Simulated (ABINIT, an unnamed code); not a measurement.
# Do two plane-wave codes agree on KF (Pm-3m)?, part 2 of 2

Aim: repeat a many-body step on KF (Pm-3m) in a second program.

ABINIT 10.8.3.22 (patched build) and the unnamed code; LDA and many-body steps on it, plane waves. Known limits of the many-body steps: not at the basis limit; coarse k mesh.

So far. Step 3 (Screening, 4×4×4 mesh, 40 bands, screening to 114.3 eV): Local fields lower ε∞ by 9 %. On a Γ-centred mesh this coarse the value itself is usually too large, while a short band sum pulls it down. Step 4 (ABINIT, norm-conserving, Godby-Needs plasmon pole): The gap on the mesh goes from 5.94 eV to 9.94 eV, a correction of +4.00 eV.

### 6. ABINIT, norm-conserving, contour deformation

This step: G0W0 on LDA, plane waves, norm-conserving pseudopotentials.

The input, run.abi:

```
acell 3*1.0 Angstrom
rprim 
  3.258955000000 0.000000000000 0.000000000000
  0.000000000000 3.258955000000 0.000000000000
  0.000000000000 0.000000000000 3.258955000000
ntypat 2
znucl 19 9
natom 2
typat 1 2
xred 
  0.000000000000 0.000000000000 0.000000000000
  0.500000000000 0.500000000000 0.500000000000
pp_dirpath "pseudos"
pseudos "K.upf, F.upf"
ecut 36
ngkpt 4 4 4
nshiftk 1
shiftk 0 0 0
kptopt 1
chksymbreak 0
istwfk *1
occopt 1
irdwfk 1
optdriver 4
nband 40
gwcalctyp 2
ecutsigx 36
symsigma 1
nkptgw 2
kptgw 
  0.5000000000 0.5000000000 0.0000000000
  0.0000000000 0.0000000000 0.0000000000
bdgw 
  6 10
  6 11
ecuteps 4.2
irdscr 1
indata_prefix "in"
outdata_prefix "out"
tmpdata_prefix "tmp"
```

Run with:

```bash
> abinit run.abi > log
```

Numbers of over 12 decimals in the logs are rounded to 6 here.

The log of the run:

```text
.Version 10.8.3.22 of ABINIT. v10.8.2 released Aug 2026.

 Symmetries : space group Pm -3 m (#221); Bravais cP (primitive cubic)
[... echo of the input left out ...]
== DATASET  1 ==================================================================
-   mpi_nproc: 1, omp_nthreads: -1 (-1 if OMP is not activated)

--- !DatasetInfo
iteration_state: {dtset: 1, }
dimensions: {natom: 2, nkpt: 10, mband: 40, nsppol: 1, nspinor: 1, nspden: 1, mpw: 2469, }
cutoff_energies: {ecut:  36.0, pawecutdg:  -1.0, }
electrons: {nelect:   1.60000000E+01, charge:   0.00000000E+00, occopt:   1.00000000E+00, tsmear:   1.00000000E-02, }

 SIGMA: Calculation of the GW corrections

 Based on a program developped by R.W. Godby, V. Olevano, G. Onida, and L. Reining.
 Incorporated in ABINIT by V. Olevano, G.-M. Rignanese, and M. Torrent.
.Using double precision arithmetic ; gwpc =  8

[... cell and pseudopotentials left out ...]
--------------------------------------------------------------------------------

 ==== K-mesh for the wavefunctions ====
 Number of points in the irreducible wedge :    10
[... list of points left out ...]
 Together with 48 symmetry operations and time-reversal symmetry
 yields    64 points in the full Brillouin Zone.

 ==== Q-mesh for screening function ====
 Number of points in the irreducible wedge :    10
[... list of points left out ...]
 Together with 48 symmetry operations and time-reversal symmetry
 yields    64 points in the full Brillouin Zone.

 vcoul_init : cutoff-mode = AUXILIARY_FUNCTION
 q-points for optical limit:   1
     1)      0.000010    0.000020    0.000030
 setmesh: FFT mesh size selected  =    36x   36x   36
          total number of points  =        46656

 Number of electrons calculated from density =   16.0000; Expected =   16.0000
[...]
number of omega for Sigma on real axis              0
 max omega for Sigma on real axis  [eV]           0.00
 zcut for avoiding poles [eV]                     0.10

 EPSILON^-1 parameters (SCR file):
 dimension of the eps^-1 matrix on file             93
 dimension of the eps^-1 matrix used                93
 number of plane-waves for wavefunctions          2469
 number of bands                                    40
 number of q-points in IBZ                          10
 number of frequencies                              24
 number of real frequencies                         16
 number of imag frequencies                          8

 matrix elements of self-energy operator (all in [eV])

 Perturbative Calculation

--- !SelfEnergy_ee
iteration_state: {dtset: 1, }
kpoint     : [   0.500,    0.500,    0.000, ]
spin       : 1
KS_gap     :    8.292
QP_gap     :   12.988
Delta_QP_KS:    4.696
data: !SigmaeeData |
     Band     E0 <VxcDFT>   SigX SigC(E0)      Z dSigC/dE  Sig(E)    E-E0       E
        6   0.146 -20.671 -28.402   4.996   0.778  -0.285 -22.799  -2.129  -1.983
        6   0.000   0.000   0.000   0.001   0.000   0.000   0.001   0.001   0.001
        7   0.146 -20.671 -28.402   4.996   0.778  -0.285 -22.799  -2.129  -1.983
[...]
--- !SelfEnergy_ee
iteration_state: {dtset: 1, }
kpoint     : [   0.000,    0.000,    0.000, ]
spin       : 1
KS_gap     :    5.987
QP_gap     :    9.920
Delta_QP_KS:    3.933
data: !SigmaeeData |
     Band     E0 <VxcDFT>   SigX SigC(E0)      Z dSigC/dE  Sig(E)    E-E0       E
[...]
11   8.882 -10.760  -4.750  -2.846   0.878  -0.139  -7.981   2.778  11.661
       11   0.000   0.000   0.000   0.000   0.000   0.000   0.000   0.000   0.000

== END DATASET(S) ==============================================================
================================================================================

 -outvars: echo values of variables after computation  --------
           etotal      0.0000000000E+00
            nband          40
             nkpt          10
          spgroup         221
 [... the other variables as echoed above ...]

 Calculation completed.
```

Numbers from this step:

- G0W0 gap on the points computed: 9.86 eV
- starting gap on the mesh: 5.937 eV
- k of the valence top: 0.5, 0.5, 0
- k of the conduction bottom: 0, 0, 0
- Z at the valence top: 0.779
- Z at the conduction bottom: 0.881
- least direct G0W0 gap on the computed points: 9.92 eV

Against G0W0 in ABINIT (4×4×4 mesh, 40 bands, screening to 114.3 eV, Godby-Needs plasmon pole), the gap moves by −0.078 eV.

### 7. The unnamed code, norm-conserving, Godby-Needs plasmon pole

This step: unnamed code; G0W0 on LDA, plane waves, norm-conserving pseudopotentials.

G0W0 replaces the xc potential by the self-energy, built once from these orbitals. Only a window of levels is corrected, while the sums run over the empty bands that the input names.

The input, input.yaml:

```yaml
crystal:
  lattice:
    - [3.258955, 0.0, 0.0]
    - [0.0, 3.258955, 0.0]
    - [0.0, 0.0, 3.258955]
  atoms:
    - { symbol: K, position: [0.0, 0.0, 0.0] }
    - { symbol: F, position: [0.5, 0.5, 0.5] }
kpoints:
  mp_grid: { grid: [4, 4, 4] }
hamiltonian:
  xc: lda
  pseudopotentials: { kind: nc, accuracy: standard }
scf:
  occupations: { method: fixed }
gw:
  n_empty_bands: 32
  ecut_chi: 114.29
  qp_bands: [v2, c2]
  qp_kpoints: [[0.5, 0.5, 0.0], [0.0, 0.0, 0.0]]
  screening: { model: godby_needs }
  pair_densities: pseudo
  plasmon_pole_fit_frequency: 25.2464
basis:
  ecutwfc: 979.61
```

Run with:

```bash
> dft run input.yaml --threads 1 --pin off --max-ram 1382MiB --backend cpu --events-out ev --progress --plain --runs-dir out
```

The log of the run:

```text
Warning: basis.ecutwfc = 979.61 eV is below the records' recommended 1142.878222 eV, and the density's cutoff is lower with it unless basis.ecutrho_ratio is high enough to keep the records' density cutoff: compare with a run at a higher cutoff
Engine: dft, aarch64-unknown-linux-gnu
Pseudopotentials: kind: nc
Pseudopotential: K, nc, valence charge 9, recommended cutoff 979.609905 eV (normal), K.nc.paw (PseudoDojo's, or run here from an input of PseudoDojo's; its table is named by hamiltonian.pseudopotentials.accuracy)
Pseudopotential: F, nc, valence charge 7, recommended cutoff 1142.878222 eV (normal), F.nc.paw (PseudoDojo's, or run here from an input of PseudoDojo's; its table is named by hamiltonian.pseudopotentials.accuracy)
Functional definition: SPW92
  exchange = slater_x
  correlation = pw_c
Crystal: 2 atoms, lattice volume = 34.613 Å³
Basis set: ecut = 979.61 eV, 2469 PW (Γ)
Bands: 12, of which v1, the nominal top of the filled ones, is band 8 counted from 1 (7 counted from 0)
Symmetry: 48 space group operations
Space group: Pm-3m (ITA 221), of the structure as read, at distance tolerance 3.3e-5 Å
k-points: 10 of 64
Non-local potential: K, projectors of the file, l = 0: 2, l = 1: 2, l = 2: 2
Non-local potential: F, projectors of the file, l = 0: 2, l = 1: 2, l = 2: 1
Initial density: superposition of atomic densities (chi_scale 0.1, normalization cell, long waves kept (reshape's long-wave potential 0.00 eV rms))
Initial wavefunctions: pseudopotential atomic-orbital guess
Functional: x = slater, c = lda
SCF iter   1: F=—  HF=-1489.646279 eV  |F-HF|=—  |Δ(HF+E_count)|=         —  Δρ=2.23e-1  dr2=1.53e1  ethr=3.10e-3  ⟨swp⟩=6.3  Hψ=747  notcnv=0  defer=13
preconditioner: auto → none  [insulator: Δε(μ)=1.880 eV  Ē_g=15.517 eV  n_scr=6 (ndim 8)  ℏωp=23.6 eV  f_vac=0.000  ε∞_Penn≈3.3]
SCF iter   2: F=—  HF=-1488.160041 eV  |F-HF|=—  |Δ(HF+E_count)|=    1.49e0  Δρ=1.77e-1  dr2=6.95e0  ethr=3.10e-3  ⟨swp⟩=4.3  Hψ=461  notcnv=0  defer=13
SCF iter   3: F=—  HF=-1486.017914 eV  |F-HF|=—  |Δ(HF+E_count)|=    2.14e0  Δρ=2.86e-2  dr2=2.19e-1  ethr=3.10e-3  ⟨swp⟩=3.5  Hψ=303  notcnv=0  defer=15
SCF iter   4: F=—  HF=-1485.968791 eV  |F-HF|=—  |Δ(HF+E_count)|=   4.91e-2  Δρ=1.12e-2  dr2=2.87e-2  ethr=1.37e-3  ⟨swp⟩=2.1  Hψ=291  notcnv=0  defer=16
SCF iter   5: F=—  HF=-1485.961526 eV  |F-HF|=—  |Δ(HF+E_count)|=   7.26e-3  Δρ=1.15e-3  dr2=2.92e-4  ethr=1.79e-4  ⟨swp⟩=2.3  Hψ=246  notcnv=0  defer=17
SCF iter   6: F=—  HF=-1485.961587 eV  |F-HF|=—  |Δ(HF+E_count)|=   6.04e-5  Δρ=2.08e-4  dr2=1.29e-5  ethr=1.82e-6  ⟨swp⟩=2.0  Hψ=196  notcnv=0  defer=18
SCF iter   7: F=—  HF=-1485.961589 eV  |F-HF|=—  |Δ(HF+E_count)|=   2.23e-6  Δρ=5.09e-5  dr2=1.06e-6  ethr=8.07e-8  ⟨swp⟩=1.4  Hψ=140  notcnv=0  defer=7
SCF iter   8: F=—  HF=-1485.961589 eV  |F-HF|=—  |Δ(HF+E_count)|=   2.12e-7  Δρ=2.07e-5  dr2=1.65e-7  ethr=6.25e-10  ⟨swp⟩=6.3  Hψ=628  notcnv=0
SCF iter   9: F=-1485.961589 eV  HF=-1485.961589 eV  |F-HF|=3.46e-9  |Δ(HF+E_count)|=   4.88e-8  Δρ=3.17e-6  dr2=4.02e-9  ethr=6.25e-10  ⟨swp⟩=2.9  Hψ=261  notcnv=0
SCF 1 converged in 9 iterations: F = -1485.961589 eV  dr2 = 4.02e-9
NSCF: frozen V_eff on 10 k-points
G₀W₀ screening: q 1/10
[... further progress lines ...]
SCF converged after 9 iterations
Free energy (F): -1485.961589 eV
Harris-Foulkes:  -1485.961589 eV  (|F-HF|=3.46e-9)
Internal energy: -1485.961589 eV  (E = F + TS)
E sigma→0 (E₀):  -1485.961589 eV
Fermi energy:    2.302225 eV
--- Per-component energies (eV) ---
  E_band       = -116.079322
  E_kinetic    = 717.382817
  E_local      = -1234.554420  (includes V_loc(G=0)·N_el)
  E_nonlocal   = 43.623509
  E_hartree    = 342.743488
  E_xc         = -317.050148
  E_vxc        = -328.016706  (∫ρ·V_xc dr)
  E_ewald      = -1038.106835
  E_smearing   = -0.000000  (= −TS)
  E_closure    = -0.000000  (closes the sum)
  Σ components = -1485.961589   (vs F -1485.961589, Δ=0.00e0)
--- Band table (eV; the first three rows and the last of 10) ---
  k-point 0: bands = [... 4 lower, -7.4401, 2.2516, 2.2516, 2.2516, 8.2383, 10.4158, 10.4158, 16.0037]
  k-point 1: bands = [... 4 lower, -7.3813, 1.5805, 2.1949, 2.1949, 9.6925, 10.8715, 11.6490, 15.2065]
  k-point 2: bands = [... 4 lower, -7.3213, 1.0310, 2.1343, 2.1343, 11.4105, 11.4540, 12.8612, 14.5990]
  k-point 9: bands = [... 4 lower, -8.0457, 1.2287, 1.2287, 1.2287, 12.5842, 12.5842, 12.5842, 17.0759]
--- G₀W₀: ω_p = 25.2464 eV, 64 q-points, 32 empty bands' worth ---
  eigenvalues of the whole cell's RPA ε∞ on this k-mesh (on a slab, of 1 + 4πα/V) = 2.1000, 2.1000, 2.1000; static W/v taken at q = 0 is 0.476199
  GN-PPA: 103698/599149 pairs with Re ω̃² < 0 across q-mesh
  bands read: the sum over 40 bands ends inside a degenerate multiplet in 2 slots, whose members it reads at an even weight; the widest, k=0: bands 40 to 41 (counted from 1) at 1/2 each
    ik  band        ε_KS         Σx   Σc(E_QP)       V_xc       Z   E_QP_lin       E_QP  E_QP is
     0     7      2.2516   -29.5976     5.7513   -21.7468  0.8046     0.1225     0.1521  root
     0     8      2.2516   -29.5976     5.7513   -21.7468  0.8046     0.1225     0.1521  root
     0     9      8.2383    -4.9868    -3.1773   -10.0461  0.8880    10.1328    10.1204  root
     0    10     10.4158    -4.7499    -3.2486   -10.7597  0.8882    13.2065    13.1769  root
     5     7      1.6800   -28.4850     5.5945   -20.6701  0.8073    -0.5740    -0.5403  root
     5     8      2.3022   -29.7728     5.8114   -21.8723  0.8037     0.1837     0.2131  root
     5     9     10.5938    -5.3357    -3.1791   -11.1697  0.8871    13.2752    13.2486  root
     5    10     11.0597    -4.6310    -3.3666   -10.6623  0.8869    13.7527    13.7244  root
```

Wall time 3.9 s (1 thread); peak memory 0.26 GiB.

The column dr2 measures how far the density is from self-consistency, as an energy; F and HF (Harris–Foulkes) agree once it is small.

Numbers from this step:

- G0W0 gap on the points computed: 9.907 eV
- starting gap on the mesh: 5.936 eV
- Z at the valence top: 0.8037
- Z at the conduction bottom: 0.8880
- k of the valence top: 0, -0.5, -0.5
- k of the conduction bottom: 0, 0, 0
- gap by the linearised equation: 9.949 eV

Against G0W0 in ABINIT (4×4×4 mesh, 40 bands, screening to 114.3 eV, Godby-Needs plasmon pole), the gap moves by −0.031 eV.

### 8. The unnamed code, PAW, contour deformation

This step: G0W0 on LDA, plane waves, PAW.

input.yaml, the sections that differ from step 7:

```yaml
hamiltonian:
  xc: lda
gw:
  n_empty_bands: 32
  ecut_chi: 114.29
  qp_bands: [v2, c2]
  qp_kpoints: [[0.5, 0.5, 0.0], [0.0, 0.0, 0.0]]
  screening: { model: contour_deformation }
# crystal, kpoints, scf: as in step 7
# basis: removed
```

The log of the run:

```text
[...]
Crystal: 2 atoms, lattice volume = 34.613 Å³
Basis set: ecut = 420 eV, 691 PW (Γ)
Bands: 12, of which v1, the nominal top of the filled ones, is band 8 counted from 1 (7 counted from 0)
Symmetry: 48 space group operations
[...]
k-points: 10 of 64
[...]
SCF iter   1: F=—  HF=-2292.589332 eV  |F-HF|=—  |Δ(HF+E_count)|=         —  Δρ=1.78e-2  dr2=8.42e-2  ethr=1.77e-3  ⟨swp⟩=4.1  Hψ=651  notcnv=0  defer=7
[...]
SCF iter   6: F=-2292.563797 eV  HF=-2292.563797 eV  |F-HF|=1.12e-9  |Δ(HF+E_count)|=   1.98e-7  Δρ=5.24e-6  dr2=4.73e-9  ethr=6.25e-10  ⟨swp⟩=4.0  Hψ=508  notcnv=0
SCF 1 converged in 6 iterations: F = -2292.563797 eV  dr2 = 4.73e-9
[...]
NSCF: frozen V_eff on 10 k-points
G₀W₀ screening: q 1/10
[... further progress lines ...]
SCF converged after 6 iterations
Free energy (F): -2292.563797 eV
[...]
Internal energy: -2292.563797 eV  (E = F + TS)
E sigma→0 (E₀):  -2292.563797 eV
Fermi energy:    2.213486 eV
[...]
--- Band table (eV; the first three rows and the last of 10) ---
  k-point 0: bands = [... 4 lower, -7.5419, 2.1635, 2.1635, 2.1635, 8.1386, 10.3142, 10.3142, 15.9006]
  k-point 1: bands = [... 4 lower, -7.4831, 1.4888, 2.1061, 2.1061, 9.5946, 10.7700, 11.5481, 15.1048]
  k-point 2: bands = [... 4 lower, -7.4231, 0.9376, 2.0448, 2.0448, 11.3152, 11.3530, 12.7601, 14.4983]
  k-point 9: bands = [... 4 lower, -8.1473, 1.1363, 1.1363, 1.1363, 12.4883, 12.4883, 12.4883, 16.9710]
--- G₀W₀: contour deformation, 5 samples at zero and on the imaginary axis and 1 off it, 64 q-points, 32 empty bands' worth ---
[...]
0     7      2.1635   -30.8303     5.8371   -23.2713  0.7793     0.4046     0.4415  root
     0     8      2.1635   -30.8303     5.8371   -23.2713  0.7793     0.4046     0.4415  root
     0     9      8.1386    -6.0778    -3.1829   -11.2221  0.8812    10.1224    10.1000  root
     0    10     10.3142    -4.9996    -3.3429   -11.1591  0.8787    13.1882    13.1307  root
     5     7      1.5886   -29.7039     5.7056   -22.1727  0.7796    -0.2811    -0.2370  root
     5     8      2.2135   -30.9680     5.8962   -23.3547  0.7783     0.4595     0.4963  root
     5     9     10.4935    -5.7299    -3.2592   -11.7213  0.8784    13.2774    13.2257  root
     5    10     10.9577    -5.1613    -3.4501   -11.3274  0.8770    13.7287    13.6736  root
```

The job ended after 1.7 s (1 thread; peak memory 0.25 GiB).

This step gave:

* G0W0 gap on the points computed: 9.604 eV
* starting gap on the mesh: 5.925 eV
* Z at the valence top: 0.7783
* Z at the conduction bottom: 0.8812
* k of the valence top: 0, -0.5, -0.5
* k of the conduction bottom: 0, 0, 0
* gap by the linearised equation: 9.663 eV

Against G0W0 in ABINIT (4×4×4 mesh, 40 bands, screening to 114.3 eV, contour deformation), the gap moves by −0.256 eV.

### 9. The unnamed code, norm-conserving, contour deformation

This step: G0W0 on LDA, plane waves, norm-conserving pseudopotentials.

Edit input.yaml of step 8 so:

```diff
@@ -12,2 +12,3 @@
   xc: lda
+  pseudopotentials: { kind: nc, accuracy: standard }
 scf:
@@ -20 +21,4 @@
   screening: { model: contour_deformation }
+  pair_densities: pseudo
+basis:
+  ecutwfc: 979.61
```

The log of the run:

```text
[...]
Crystal: 2 atoms, lattice volume = 34.613 Å³
Basis set: ecut = 979.61 eV, 2469 PW (Γ)
Bands: 12, of which v1, the nominal top of the filled ones, is band 8 counted from 1 (7 counted from 0)
Symmetry: 48 space group operations
[...]
k-points: 10 of 64
[...]
0     9      8.2383    -4.9868    -3.1883   -10.0461  0.8811    10.1294    10.1093  root
     0    10     10.4158    -4.7499    -3.2949   -10.7597  0.8785    13.1831    13.1305  root
     5     7      1.6800   -28.4850     5.6973   -20.6701  0.7822    -0.4984    -0.4375  root
     5     8      2.3022   -29.7728     5.8840   -21.8723  0.7813     0.2337     0.2857  root
     5     9     10.5938    -5.3357    -3.2170   -11.1697  0.8782    13.2572    13.2106  root
     5    10     11.0597    -4.6310    -3.4148   -10.6623  0.8769    13.7264    13.6762  root
[key lines of the parts left out:]
SCF converged after 9 iterations
Free energy (F): -1485.961589 eV
Fermi energy:    2.302225 eV
```

Wall time 3.9 s (1 thread); peak memory 0.24 GiB.

Numbers from this step:

```
G0W0 gap on the points computed : 9.824 eV
starting gap on the mesh        : 5.936 eV
k of the valence top            : 0, -0.5, -0.5
k of the conduction bottom      : 0, 0, 0
gap by the linearised equation  : 9.896 eV
```

Against G0W0 in ABINIT (4×4×4 mesh, 40 bands, screening to 114.3 eV, contour deformation), the gap moves by −0.036 eV.

### 10. The runs together

Times are wall times on the hardware named with each run, good to a factor of about two. A run's time includes the screening step that it read.

| run | mesh | bands | screening cutoff (eV) | DFT gap (eV) | gap on the mesh (eV) | direct (eV) | ε∞ used | time |
| --- | --- | --- | --- | --- | --- | --- | --- | --- |
| ABINIT, norm-conserving, Godby-Needs plasmon pole | 4×4×4 | 40 | 114.3 | 5.937 | 9.938 | 10.000 | 2.10 | - |
| ABINIT, norm-conserving, contour deformation | 4×4×4 | 40 | 114.3 | 5.937 | 9.860 | 9.920 | 2.10 | - |
| unnamed code, norm-conserving, Godby-Needs plasmon pole | 4×4×4 | 40 | 114.29 | 5.936 | 9.907 | - | 2.10 | 3.9 s |
| unnamed code, PAW, contour deformation | 4×4×4 | 40 | 114.29 | 5.925 | 9.604 | - | 2.10 | 1.7 s |
| unnamed code, norm-conserving, contour deformation | 4×4×4 | 40 | 114.29 | 5.936 | 9.824 | - | 2.10 | 3.9 s |

### 11. What came out

| Item | Value |
| --- | --- |
| ABINIT, norm-conserving, Godby-Needs plasmon pole | 9.938 eV |
| ABINIT, norm-conserving, contour deformation | 9.860 eV |
| unnamed code, norm-conserving, Godby-Needs plasmon pole | 9.907 eV |
| unnamed code, PAW, contour deformation | 9.604 eV |
| unnamed code, norm-conserving, contour deformation | 9.824 eV |
| known limits | not at the basis limit; coarse k mesh |

**Reading.** The unnamed code, norm-conserving, Godby-Needs plasmon pole lies −0.031 eV from ABINIT, norm-conserving, Godby-Needs plasmon pole; the starts differ by −0.001 eV and the shifts by −0.030 eV. The unnamed code solves the quasiparticle equation for its root while ABINIT linearises it; linearised, the unnamed code gives 9.949 eV, +0.011 eV from ABINIT. The unnamed code, PAW, contour deformation lies −0.256 eV from ABINIT, norm-conserving, contour deformation; the starts differ by −0.012 eV and the shifts by −0.244 eV. The unnamed code solves the quasiparticle equation for its root while ABINIT linearises it; linearised, the unnamed code gives 9.663 eV, −0.197 eV from ABINIT. The unnamed code, norm-conserving, contour deformation lies −0.036 eV from ABINIT, norm-conserving, contour deformation; the starts differ by −0.001 eV and the shifts by −0.035 eV. The unnamed code solves the quasiparticle equation for its root while ABINIT linearises it; linearised, the unnamed code gives 9.896 eV, +0.036 eV from ABINIT. Rows with PAW differ in potentials and in the treatment of core-valence exchange; only pairs with norm-conserving files and the same frequency model test the programs themselves. The unnamed code builds its density on the GW mesh itself and its time holds the whole chain; ABINIT read a density from a denser mesh. Bands and cutoff are finite, so the gap is not at the basis limit. The miss can reach some tenths of an eV and take either sign; the mesh is an error of its own. In the G0W0 runs levels were corrected at 2 k points alone, so a gap called «on the mesh» is the least over those, and an edge elsewhere would be missed. The 4×4×4 mesh is coarse for this cell (its supercell is 13 Å along the shortest edge). The RPA ε∞ on it, from the LDA start, is 2.10; such meshes misread the long-range screening, most where the gap is narrow.

[Paths, hosts, dates, memory and timing lines, banners, echoed tables and standing remarks are left out of the program output.]

[Logs are printed without paths, hosts, clocks, repeated set-up lines and the standing remarks that a program may print on its own settings, such as how far it seeks lower states.]

[Runs of the session that timed out or met a known fault of the program may be left out.]

[Hosts, paths, dates, database ids (printed as entryN), source tags and the programs' standing remarks are cut or masked in the printed files.]

[G0W0 gaps are taken among the corrected bands and points alone; a level outside them can change the order at an edge.]

[Where the unnamed code stands beside ABINIT at settings called matched, ABINIT's density can come from a denser mesh and the files from another edition; pairs whose starting gaps differed by over 0.03 eV were left out, so agreement reads better than it is.]
